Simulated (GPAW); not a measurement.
Planning a run of GPAW 26.7.0 on MoSe2 (P6_3/mmc). The input:

```python
import json
import numpy as np
from gpaw.mpi import world
from gpaw.response.g0w0 import G0W0

gw = G0W0('full.gpw',
    filename='gw',
    kpts=[0, 4],
    bands=(24, 28),
    ecut=60,
    nbands=127,
    integrate_gamma='WS',
    ppa=True,
    xc='rALDA',
    fxc_mode='GWG')
gw.calculate()
res = {mode: {k: v for k, v in r.items() if k != 'sigma_eskwn'}
       for mode, r in gw.all_results.items()}

if world.rank == 0:
    with open('result.json', 'w') as f:
        json.dump(res, f, default=lambda x: x.tolist())
```

The database entry behind the starting cell has ideal inner coordinates that were not refined, so it need not match the best structure at ambient conditions.

```sh
mpirun -n 8 gpaw python run.py
```

The stored states that it reads are on a 6×6×1 mesh. The structure is hexagonal, space group P6_3/mmc (No. 194). The conventional cell has a = 3.288 Å, b = 3.288 Å, c = 12.900 Å, α = 90.00°, β = 90.00°, γ = 120.00°. Nearest to Mo lie 6 Se at 2.49 Å. Nearest to Se lie 3 Mo at 2.49 Å. Farther neighbours and most contacts between anions are not listed.

Question: Estimate wall time and host memory on 8 MPI ranks of AMD EPYC 7B13 (Zen 3), shared host.

It took 1.7 min; on shared hardware allow 52 s to 3.5 min. Peak host memory was 8.1 GiB.

The screening grows as filled bands × empty bands × pairs of k points, times the square of the screening basis for the matrix.

[Paths, hosts, dates, memory and timing lines, banners, echoed tables and standing remarks are left out of the program output.]

[Logs are printed without paths, hosts, clocks, repeated set-up lines and the standing remarks that a program may print on its own settings, such as how far it seeks lower states.]

[Runs of the session that timed out or met a known fault of the program may be left out.]

[Hosts, paths, dates, database ids (printed as entryN), source tags and the programs' standing remarks are cut or masked in the printed files.]
